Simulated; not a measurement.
# Polarisability and absorbance of two-dimensional VSeS (model structure)

Aim: how much light one layer of VSeS (model structure) absorbs, and at which energies. The cell was made here by substitution or stacking, whether or not such a phase is known.

Calculated with an electronic-structure code; DFT, PBE, plane-wave PAW, default files, scalar-relativistic, independent-particle optical response without local fields.

## Step 1: The structure

The cell holds 3 atoms: 1 Se, 1 V and 1 S. Its edges and angles: a = 3.300 Å, b = 3.300 Å, c = 29.972 Å, α = 90.0°, β = 90.0°, γ = 120.0°. All Ta replaced by V in a single layer of TaSeS. Vacuum lies along c. The height across the vacuum is the one that the program set for its solve, not the one typed.

## Step 2: Relaxation

Spectra hang on bond lengths, so the cell is first brought to its minimum.

This step: DFT, PBE, plane-wave PAW, default files, scalar-relativistic, relaxation.

input.yaml reads:

```yaml
crystal:
  lattice:
    - [3.30034064, 0.0, 0.0]
    - [-1.65017032, 2.85817884, 0.0]
    - [0.0, 0.0, 19.21013172]
  atoms:
    - { symbol: Se, position: [0.66666667, 0.33333333, 0.58031673] }
    - { symbol: V, position: [0.0, 0.0, 0.49490946], spin: 2.0 }
    - { symbol: S, position: [0.33333333, 0.66666667, 0.41968327] }
  periodic: [true, true, false]
magnetization:
  spin_polarized: true
kpoints:
  mp_grid: { grid: [9, 9, 1] }
scf:
  occupations: { method: fermi_dirac, width: 0.05 }
hamiltonian:
  xc: pbe
  pseudopotentials: { kind: paw }
output:
  forces: true
  stress: true
relax:
  f_tol: 0.02
  max_steps: 50
  cell: {}
```

Command:

```
dft run input.yaml --threads 4 --pin off --max-ram 8192MiB --backend cpu --events-out ev --progress --plain --runs-dir out
```

Numbers of over 12 decimals in the logs are rounded to 6 here.

The program printed:

```text
Warning: crystal.periodic: the lattice vector that does not repeat stood 0.000° off the slab's normal, 19.210 Å along it as the deck builds it. The run solves the slab on a vector along the normal, 29.972 Å long, with every atom where it was (on the deck's vector they left 16.12 Å outside them, and the widest stretch free of ions among them is 1.64 Å). A fractional position that the run reports is one of the run's ce [...]
crystal.periodic: the lattice vector that does not repeat stood 0.000° off the slab's normal, 19.210 Å along it as the deck builds it. The run solves the slab on a vector along the normal, 29.972 Å long, with every atom where it was (on the deck's vector they left 16.12 Å outside them, and the widest stretch free of ions among them is 1.64 Å). A fractional position that the run reports is one of the run's cell, which [...]
Engine: dft, x86_64-unknown-linux-gnu
Pseudopotentials: kind: paw
Pseudopotential: Se, paw, valence charge 16, recommended cutoff 420 eV (normal), Se.paw
Pseudopotential: V, paw, valence charge 13, recommended cutoff 420 eV (normal), V.paw
Pseudopotential: S, paw, valence charge 6, recommended cutoff 420 eV (normal), S.paw
Functional definition: PBE
  parameter kappa = 0.804
  parameter beta = 0.066725
  exchange = pbe_x(kappa = kappa, mu = beta*pi^2/3)
  correlation = pbe_c(beta = beta)
Crystal: 3 atoms, lattice volume = 282.721 Å³
Basis set: ecut = 420 eV, 5609 PW (Γ), exchange–correlation on 48×48×432 points (8 copies of the dense FFT grid, shifted against one another)
Bands: 23, of which v1, the nominal top of the filled ones, is band 18 counted from 1 (17 counted from 0)
Symmetry: 6 space group operations
Space group: P3m1 (ITA 156), of the structure as read, at distance tolerance 6.6e-5 Å
Magnetic group: BNS 156.49 (UNI 1279), of the structure as read, at distance tolerance 6.6e-5 Å
k-points: 12 of 81 (time reversal used)
Non-local potential: Se, projectors of the file, l = 0: 2, l = 1: 2, l = 2: 3, l = 3: 1
Non-local potential: V, projectors of the file, l = 0: 3, l = 1: 2, l = 2: 3, l = 3: 1
Non-local potential: S, projectors of the file, l = 0: 2, l = 1: 2, l = 2: 2
PAW form: soft (Blöchl's): semilocal exchange-correlation on the pseudo side does not see the compensation charge
PAW one-centre angular grid: Se, 590 points (default); XC on 64 Gauss nodes
PAW one-centre angular grid: V, 590 points (default); XC on 64 Gauss nodes
PAW one-centre angular grid: S, 110 points (default); XC on 64 Gauss nodes
Initial density: superposition of atomic densities (neutral atoms: chi_scale 0, normalization atom)
Starting moments: Σ|m| = 2 μB on 1 of 3 sites
Initial wavefunctions: pseudopotential atomic-orbital guess
Functional: x = pbe(κ = 0.804, μ = 0.219515), c = pbe(β = 0.066725)
SCF iter   1: F=—  HF=-9286.318973 eV  |F-HF|=—  |Δ(HF+E_count)|=         —  Δρ=2.01e-2 (↑2.01e-2 ↓1.04e-2)  dr2=2.19e0  dr2_m=3.05e-1  M=1.050 μB ∫|m|=1.725 μB  β_m=0.30  ethr=3.10e-3  ⟨swp⟩=15.0  Hψ=4396  notcnv=0
Mixer restart at iter 1: flushing history
preconditioner: auto → Resta (q_TF=auto, 1.926 Å⁻¹)  ε∞=2.2  [insulator: Δε(μ)=0.142 eV  Ē_g=8.426 eV  σ=0.050 eV  W_gap=0.57  n_scr=18 (ndim 8)  ℏωp=9.1 eV  f_vac=0.764  D(μ)=0.81/eV (n_scr^D=6)  ε∞_Penn≈2.2  vacuum switching on, ρ_ref=5.1e-3 e/Å³]
spin=Collinear: Resta preconditioning applied to the charge; magnetization (m = ρ↑ − ρ↓) channel mixes plain (no charge-response kernel on spin).
SCF iter   2: F=—  HF=-9285.605238 eV  |F-HF|=—  |Δ(HF+E_count)|=   7.14e-1  Δρ=8.33e-3 (↑7.96e-3 ↓8.33e-3)  dr2=5.78e-1  dr2_m=1.11e-1  M=1.060 μB ∫|m|=1.762 μB  β_m=0.35  ethr=3.10e-3  ⟨swp⟩=3.7  Hψ=1336  notcnv=0  defer=11
SCF iter   3: F=—  HF=-9285.652749 eV  |F-HF|=—  |Δ(HF+E_count)|=   4.75e-2  Δρ=6.48e-3 (↑5.16e-3 ↓6.48e-3)  dr2=3.27e-1  dr2_m=6.12e-2  M=1.035 μB ∫|m|=1.717 μB  β_m=0.46  ethr=1.65e-3  ⟨swp⟩=3.5  Hψ=952  notcnv=0  defer=11
SCF iter   4: F=—  HF=-9285.829638 eV  |F-HF|=—  |Δ(HF+E_count)|=   1.77e-1  Δρ=4.82e-3 (↑4.82e-3 ↓3.58e-3)  dr2=3.49e-1  dr2_m=3.48e-2  M=0.971 μB ∫|m|=1.616 μB  β_m=0.43  ethr=9.34e-4  ⟨swp⟩=3.4  Hψ=1100  notcnv=0  defer=11
SCF iter   5: F=—  HF=-9285.840053 eV  |F-HF|=—  |Δ(HF+E_count)|=   1.04e-2  Δρ=2.88e-3 (↑2.21e-3 ↓2.88e-3)  dr2=7.83e-3  dr2_m=1.59e-2  M=0.923 μB ∫|m|=1.529 μB  β_m=0.65  ethr=9.34e-4  ⟨swp⟩=2.4  Hψ=881  notcnv=0  defer=8
SCF iter   6: F=—  HF=-9285.888669 eV  |F-HF|=—  |Δ(HF+E_count)|=         —  Δρ=5.02e-3 (↑5.02e-3 ↓2.94e-3)  dr2=2.66e-2  dr2_m=4.04e-2  M=0.754 μB ∫|m|=1.122 μB  β_m=0.65  ethr=2.24e-5  ⟨swp⟩=3.8  Hψ=1418  notcnv=0  defer=7
SCF iter   7: F=—  HF=-9285.875983 eV  |F-HF|=—  |Δ(HF+E_count)|=   1.27e-2  Δρ=1.97e-3 (↑1.97e-3 ↓1.22e-3)  dr2=4.66e-2  dr2_m=1.80e-3  M=0.732 μB ∫|m|=1.031 μB  β_m=0.70  ethr=2.24e-5  ⟨swp⟩=2.5  Hψ=985  notcnv=0  defer=7
SCF iter   8: F=—  HF=-9285.889194 eV  |F-HF|=—  |Δ(HF+E_count)|=   1.32e-2  Δρ=9.13e-4 (↑9.13e-4 ↓7.39e-4)  dr2=2.52e-4  dr2_m=1.75e-3  M=0.728 μB ∫|m|=1.013 μB  β_m=0.84  ethr=2.24e-5  ⟨swp⟩=3.0  Hψ=1168  notcnv=0  defer=7
SCF iter   9: F=—  HF=-9285.889102 eV  |F-HF|=—  |Δ(HF+E_count)|=   9.14e-5  Δρ=6.57e-5 (↑5.79e-5 ↓6.57e-5)  dr2=5.15e-6  dr2_m=8.53e-6  M=0.716 μB ∫|m|=0.974 μB  β_m=0.92  ethr=7.20e-7  ⟨swp⟩=3.5  Hψ=1297  notcnv=0  defer=5
SCF iter  10: F=—  HF=-9285.889110 eV  |F-HF|=—  |Δ(HF+E_count)|=   8.02e-6  Δρ=2.37e-5 (↑1.23e-5 ↓2.37e-5)  dr2=2.38e-6  dr2_m=3.71e-7  M=0.716 μB ∫|m|=0.974 μB  β_m=0.85  ethr=1.47e-8  ⟨swp⟩=3.2  Hψ=1228  notcnv=0  defer=5
SCF iter  11: F=—  HF=-9285.889110 eV  |F-HF|=—  |Δ(HF+E_count)|=   2.41e-7  Δρ=7.30e-6 (↑3.43e-6 ↓7.30e-6)  dr2=4.95e-7  dr2_m=4.11e-8  M=0.716 μB ∫|m|=0.973 μB  β_m=0.75  ethr=6.79e-9  ⟨swp⟩=2.9  Hψ=1110  notcnv=0  defer=5
SCF iter  12: F=—  HF=-9285.889110 eV  |F-HF|=—  |Δ(HF+E_count)|=   9.69e-8  Δρ=4.55e-6 (↑4.55e-6 ↓3.66e-6)  dr2=4.89e-8  dr2_m=4.03e-8  M=0.716 μB ∫|m|=0.973 μB  β_m=0.70  ethr=1.42e-9  ⟨swp⟩=2.8  Hψ=1125  notcnv=0  defer=5
SCF iter  13: F=—  HF=-9285.889110 eV  |F-HF|=—  |Δ(HF+E_count)|=   7.18e-9  Δρ=1.21e-6 (↑7.87e-7 ↓1.21e-6)  dr2=1.09e-8  dr2_m=1.99e-9  M=0.716 μB ∫|m|=0.973 μB  β_m=0.85  ethr=1.40e-10  ⟨swp⟩=3.2  Hψ=1010  notcnv=0  defer=5
SCF iter  14: F=-9285.889110 eV  HF=-9285.889110 eV  |F-HF|=3.64e-10  |Δ(HF+E_count)|=   1.88e-9  Δρ=1.86e-7 (↑1.73e-7 ↓1.86e-7)  dr2=7.80e-10  dr2_m=1.84e-11  M=0.716 μB ∫|m|=0.973 μB  ethr=3.10e-11  ⟨swp⟩=2.5  Hψ=2028  notcnv=0
SCF 1 converged in 14 iterations: F = -9285.889110 eV  dr2 = 7.80e-10
[...]
iter 7 did not close the SCF: its close was put off for a magnetic moment that had not settled (scf_convergence_deferred on its scf_iter line)
SCF iter   7: F=-9285.915510 eV  HF=-9285.915510 eV  |F-HF|=3.99e-8  |Δ(HF+E_count)|=   3.79e-8  Δρ=2.84e-6 (↑2.84e-6 ↓1.18e-6)  dr2=5.76e-8  dr2_m=6.06e-9  M=0.707 μB ∫|m|=0.923 μB  β_m=0.80  ethr=5.92e-10  ⟨swp⟩=3.8  Hψ=2544  notcnv=0
SCF iter   8: F=—  HF=-9285.915510 eV  |F-HF|=—  |Δ(HF+E_count)|=   4.30e-8  Δρ=5.02e-6 (↑5.02e-6 ↓3.78e-6)  dr2=4.20e-7  dr2_m=1.22e-9  M=0.707 μB ∫|m|=0.923 μB  β_m=0.81  ethr=1.64e-10  ⟨swp⟩=2.0  Hψ=731  notcnv=0
SCF iter   9: F=-9285.915510 eV  HF=-9285.915510 eV  |F-HF|=4.92e-8  |Δ(HF+E_count)|=   3.14e-8  Δρ=1.76e-6 (↑1.76e-6 ↓1.44e-6)  dr2=5.25e-8  dr2_m=9.20e-11  M=0.707 μB ∫|m|=0.923 μB  ethr=1.64e-10  ⟨swp⟩=2.9  Hψ=1757  notcnv=0
SCF 3 converged in 9 iterations: F = -9285.915510 eV  dr2 = 5.25e-8
relax step   3: F+E_penalty+E_count = -9285.91551017 eV  Δ(F+E_penalty+E_count) = -3.486e-3 eV  max|allowed force component| = 2.966e-2 eV/Å  Δτ_max = 0.0132 Å  P = -0.049 N/m  Ω = 279.065 Å³  energy of the carried Pulay correction = +1.110e-4 eV  fix = [c, alpha, beta]  reactions: c -0.000 N/m  (9 SCF iters, dr2 threshold 3.00e-7 eV, accepted)
[...]
relax step   4: F+E_penalty+E_count = -9285.91559563 eV  Δ(F+E_penalty+E_count) = -8.545e-5 eV  max|allowed force component| = 8.948e-4 eV/Å  Δτ_max = 0.0026 Å  P = -0.000 N/m  Ω = 278.616 Å³  energy of the carried Pulay correction = +1.248e-4 eV  fix = [c, alpha, beta]  reactions: c -0.000 N/m  (7 SCF iters, dr2 threshold 5.50e-8 eV, accepted)
Initial wavefunctions: pseudopotential atomic-orbital guess (no wavefunctions were taken with the density)
iter 1 solved again at ethr=2.69e-7 eV; its pass at ethr=3.10e-3 eV (dr2=9.43e-5 eV) is discarded
SCF iter   1: F=—  HF=-9285.915469 eV  |F-HF|=—  |Δ(HF+E_count)|=         —  Δρ=3.89e-6 (↑3.80e-6 ↓3.89e-6)  dr2=7.00e-8  dr2_m=2.51e-9  M=0.705 μB ∫|m|=0.919 μB  β_m=0.65  ethr=2.69e-7  ⟨swp⟩=5.2  Hψ=6156  notcnv=0
eigensolver tolerance schedule: the retry pair's looser diagonalisation over-reported the residual by 1346.34 of it (diagonalisation noise at 0.13 of the residual, at the tolerance the schedule requests for it); recorded, not acted on — ethr = c·dr2/N_el stays at c = 1.0e-1
preconditioner: auto → Resta (q_TF=auto, 1.931 Å⁻¹)  ε∞=2.4  [insulator: Δε(μ)=0.160 eV  Ē_g=7.814 eV  σ=0.050 eV  W_gap=0.65  n_scr=18 (ndim 8)  ℏωp=9.2 eV  f_vac=0.772  D(μ)=1.16/eV (n_scr^D=8)  ε∞_Penn≈2.4  vacuum switching on, ρ_ref=4.4e-3 e/Å³]
spin=Collinear: Resta preconditioning applied to the charge; magnetization (m = ρ↑ − ρ↓) channel mixes plain (no charge-response kernel on spin).
SCF iter   2: F=—  HF=-9285.915467 eV  |F-HF|=—  |Δ(HF+E_count)|=   1.66e-6  Δρ=1.64e-6 (↑1.46e-6 ↓1.64e-6)  dr2=5.36e-8  dr2_m=3.97e-10  M=0.705 μB ∫|m|=0.919 μB  β_m=0.48  ethr=2.00e-10  ⟨swp⟩=4.3  Hψ=1561  notcnv=0
SCF iter   3: F=—  HF=-9285.915467 eV  |F-HF|=—  |Δ(HF+E_count)|=   1.19e-8  Δρ=1.25e-6 (↑1.19e-6 ↓1.25e-6)  dr2=8.62e-8  dr2_m=1.11e-10  M=0.705 μB ∫|m|=0.919 μB  β_m=0.38  ethr=1.53e-10  ⟨swp⟩=3.0  Hψ=813  notcnv=0
SCF iter   4: F=—  HF=-9285.915467 eV  |F-HF|=—  |Δ(HF+E_count)|=   3.71e-9  Δρ=6.99e-7 (↑5.75e-7 ↓6.99e-7)  dr2=2.89e-9  dr2_m=8.56e-11  M=0.705 μB ∫|m|=0.919 μB  β_m=0.52  ethr=1.53e-10  ⟨swp⟩=2.1  Hψ=639  notcnv=0
SCF iter   5: F=—  HF=-9285.915467 eV  |F-HF|=—  |Δ(HF+E_count)|=   9.03e-9  Δρ=3.00e-7 (↑2.36e-7 ↓3.00e-7)  dr2=7.58e-10  dr2_m=6.25e-11  M=0.705 μB ∫|m|=0.919 μB  β_m=0.71  ethr=8.26e-12  ⟨swp⟩=3.0  Hψ=1152  notcnv=0
SCF iter   6: F=—  HF=-9285.915467 eV  |F-HF|=—  |Δ(HF+E_count)|=   3.18e-9  Δρ=1.98e-7 (↑9.57e-8 ↓1.98e-7)  dr2=4.22e-10  dr2_m=8.00e-12  M=0.705 μB ∫|m|=0.919 μB  β_m=0.71  ethr=2.17e-12  ⟨swp⟩=3.0  Hψ=990  notcnv=0
SCF iter   7: F=—  HF=-9285.915467 eV  |F-HF|=—  |Δ(HF+E_count)|=  3.02e-10  Δρ=1.35e-7 (↑1.35e-7 ↓3.63e-8)  dr2=9.53e-11  dr2_m=9.36e-12  M=0.705 μB ∫|m|=0.919 μB  β_m=0.74  ethr=1.20e-12  ⟨swp⟩=3.2  Hψ=1188  notcnv=0
SCF iter   8: F=—  HF=-9285.915467 eV  |F-HF|=—  |Δ(HF+E_count)|=  1.73e-10  Δρ=6.02e-8 (↑6.02e-8 ↓1.54e-8)  dr2=2.27e-11  dr2_m=2.06e-12  M=0.705 μB ∫|m|=0.919 μB  β_m=0.83  ethr=1.00e-12  ⟨swp⟩=3.0  Hψ=894  notcnv=0
SCF iter   9: F=—  HF=-9285.915467 eV  |F-HF|=—  |Δ(HF+E_count)|=  3.27e-11  Δρ=2.66e-8 (↑2.66e-8 ↓7.43e-9)  dr2=3.85e-12  dr2_m=3.02e-13  M=0.705 μB ∫|m|=0.919 μB  β_m=0.77  ethr=1.00e-12  ⟨swp⟩=1.9  Hψ=641  notcnv=0
SCF iter  10: F=-9285.915467 eV  HF=-9285.915467 eV  |F-HF|=5.09e-11  |Δ(HF+E_count)|=  1.06e-10  Δρ=2.52e-8 (↑2.35e-8 ↓2.52e-8)  dr2=1.29e-11  dr2_m=6.62e-15  M=0.705 μB ∫|m|=0.919 μB  ethr=1.00e-12  ⟨swp⟩=7.0  Hψ=2875  notcnv=0
SCF 5 converged in 10 iterations: F = -9285.915467 eV  dr2 = 1.29e-11
relax step   5: F+E_penalty+E_count = -9285.91546717 eV  Δ(F+E_penalty+E_count) = +1.285e-4 eV  max|allowed force component| = 8.984e-4 eV/Å  Δτ_max = 0.0000 Å  P = -0.000 N/m  Ω = 278.616 Å³  fix = [c, alpha, beta]  reactions: c -0.000 N/m  stress off target by 1.96e-4 N/m on what of the cell is left free  SCF on the basis re-selected at this cell (its energy is not comparable with the rows above)  (10 SCF iters)
basis re-selected at this cell: Δ(F+E_penalty+E_count) = +1.285e-4 eV, ΔP = +0.000 N/m vs the last step (what re-selecting the basis moved, of the pressure what is left beyond the Pulay correction that the steps carried, after the strain that the cell walked since its last selection, with what the two solves' SCF thresholds leave and, on support functions, any second-order correction that the steps lacked; it is no m [...]
SCF converged after 10 iterations
Magnetization: 0.7049 μB (17.8525 up, 17.1475 down)
Absolute magnetization: 0.9155 μB (∫|ρ↑−ρ↓|, with the PAW one-centre terms)
Spin contamination: 0.0257 ħ² per cell (⟨S²⟩ above its minimum at these occupations)
Per-site moments (μB) at R_I (Å): [(-0.051249, 1.032788), (0.638144, 0.968452), (-0.011468, 0.968452)]
Free energy (F): -9285.915467 eV
Harris-Foulkes:  -9285.915467 eV  (|F-HF|=5.09e-11)
Internal energy: -9285.905414 eV  (E = F + TS)
E sigma→0 (E₀):  -9285.910441 eV
Entropy (-TS):   -0.010053 eV (-3.351 meV/atom)
Fermi energy:    -5.161332 eV
--- Per-component energies (eV) ---
  E_band       = -1111.065277
  E_kinetic    = 560.672759
  E_local      = -75987.775228  (includes V_loc(G=0)·N_el)
  E_nonlocal   = -613.317069
  E_hartree    = 37631.605673
  E_xc         = -331.732942
  E_vxc        = -350.907310  (∫ρ·V_xc dr)
  E_paw        = -3623.848726  (= ΣΔE_a)
  E_vpaw       = 17.050906  (= ΣTr[D̂ρ^β])
  E_aug_tail   = -0.000334  (compensation charges beyond the density's cutoff)
  E_ewald      = 33078.490453
  E_smearing   = -0.010053  (= −TS)
  E_closure    = -0.000000  (closes the sum)
  Σ components = -9285.915467   (vs F -9285.915467, Δ=0.00e0)
--- Forces (eV/Å), atoms counted from 1 ---
  atom   1  Se     0.00000000     0.00000000    -0.00062185
  atom   2  V      0.00000000    -0.00000000     0.00089834
  atom   3  S     -0.00000000    -0.00000000    -0.00027665
  max |Σ_I F_I| component: 1.60e-7 eV/Å
--- 2D stress c σ (N/m, compression-positive) ---
       -0.000196       0.000000      -0.000000
        0.000000      -0.000196      -0.000000
       -0.000000      -0.000000      -0.000000
  P = ½ c Tr σ = -0.0002 N/m
--- Relaxed structure (4 steps of the walk, 4 accepted, 1 SCFs on fresh bases) ---
  F+E_penalty+E_count = -9285.91546717 eV   max|allowed force component| = 8.984e-4 eV/Å   (the final SCF, on the basis selected at the relaxed cell)
  cell:  # Å, volume = 278.6161 Å³
    - [3.276295, 0.0, 0]
    - [-1.638147, 2.837354, 0]
    - [0, 0, 29.971580]
  atoms:
    - { symbol: Se, position: [0.666667, 0.333333, 0.371337] }
    - { symbol: V, position: [-4.041599172103514e-19, 0, 0.316608] }
    - { symbol: S, position: [0.333333, 0.666667, 0.270209] }
```

Elapsed: 30 s, on 4 threads of AMD EPYC 7R43, shared host; peak memory 0.71 GiB; 1.8 min of CPU time.

With the open boundary the program solves in a cell lengthened to 30.0 Å along the normal; volumes below are of that cell.

Relaxation path:

```
step  energy less that of the first step (eV)  largest force component (eV/Å)  volume (Å³)
   1                                   0.0000                          0.6862       282.72
   2                                  -0.0229                          0.2338       281.76
   3                                  -0.0264                          0.0297       279.06
   4                                  -0.0265                          0.0009       278.62
  5*                                  -0.0264                          0.0009       278.62
```

Relaxation steps marked * repeat the geometry before them on a plane-wave basis chosen anew for their cell, so energy and pressure can jump there.

The run keeps the 6 symmetry operations that it works with, so distortions that break them were not tested.

```
cell as run  before  after  change
      a (Å)   3.300  3.276  -0.7 %
      b (Å)   3.300  3.276  -0.7 %
```

The atoms that moved most (Å, along periodic axes as changes of fractional coordinates times the final cell, across vacuum about the mean position):

```
atom     dx     dy      dz  length
  S3  0.000  0.000   0.036   0.036
 Se1  0.000  0.000  -0.018   0.018
  V2  0.000  0.000  -0.018   0.018
```

Final coordinates:

```
Se V S
1.0
     3.27629    0.00000    0.00000
    -1.63815    2.83735    0.00000
     0.00000    0.00000   29.97158
Se V S
1 1 1
Direct
  0.66667 0.33333 0.37134
  0.00000 0.00000 0.31661
  0.33333 0.66667 0.27021
```

The relaxation ends with a largest force component of 9.0e-4 eV/Å.

(Part 1 of 2 ends here.)

[Logs are printed without paths, hosts, clocks, repeated set-up lines and the standing remarks that a program may print on its own settings, such as how far it seeks lower states.]

[Hosts, paths, dates, database ids (printed as entryN), source tags and the programs' standing remarks are cut or masked in the printed files.]
